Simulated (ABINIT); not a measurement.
An input for ABINIT 10.8.3 (SiO2 (P2_1)):

```
acell 3*1.0 Angstrom
rprim 
  4.930783721800 0.000000000000 -0.000000000000
  0.000000000000 8.179713660000 0.000000000000
  -2.378049316600 0.000000000000 4.404031359800
ntypat 2
znucl 14 8
natom 12
typat 1 1 1 1 2 2 2 2 2 2 2 2
xred 
  0.581462140000 0.937782600000 0.349491010000
  0.745753340000 0.563659710000 0.306219100000
  0.418537860000 0.437782600000 0.650508990000
  0.254246660000 0.063659710000 0.693780900000
  0.451179880000 0.946266160000 0.590215940000
  0.650775940000 0.750688990000 0.309444700000
  0.109105450000 0.545415150000 0.534099710000
  0.677503320000 0.511286390000 0.969438490000
  0.548820120000 0.446266160000 0.409784060000
  0.349224060000 0.250688990000 0.690555300000
  0.890894550000 0.045415150000 0.465900290000
  0.322496680000 0.011286390000 0.030561510000
pp_dirpath "pseudos"
pseudos "Si.upf, O.upf"
ecut 36
ngkpt 2 1 2
nshiftk 1
shiftk 0 0 0
kptopt 1
chksymbreak 0
istwfk *1
occopt 1
irdwfk 1
optdriver 3
nband 309
ecuteps 3.9
inclvkb 2
awtr 1
symchi 1
indata_prefix "in"
outdata_prefix "out"
tmpdata_prefix "tmp"
```

```sh
OMP_NUM_THREADS=1 mpirun -n 8 abinit run.abi > log
```

**Question.** How long will it take on 8 MPI ranks of Arm Neoverse V2, shared host, and how much memory?

It took 1.8 min; on shared hardware allow 53 s to 3.5 min. Peak host memory was 4.0 GiB.

[Paths, hosts, dates, memory and timing lines, banners, echoed tables and standing remarks are left out of the program output.]

[Logs are printed without paths, hosts, clocks, repeated set-up lines and the standing remarks that a program may print on its own settings, such as how far it seeks lower states.]

[Runs of the session that timed out or met a known fault of the program may be left out.]

[Hosts, paths, dates, database ids (printed as entryN), source tags and the programs' standing remarks are cut or masked in the printed files.]

[G0W0 gaps are taken among the corrected bands and points alone; a level outside them can change the order at an edge.]

[Where the unnamed code stands beside ABINIT at settings called matched, ABINIT's density can come from a denser mesh and the files from another edition; pairs whose starting gaps differed by over 0.03 eV were left out, so agreement reads better than it is.]
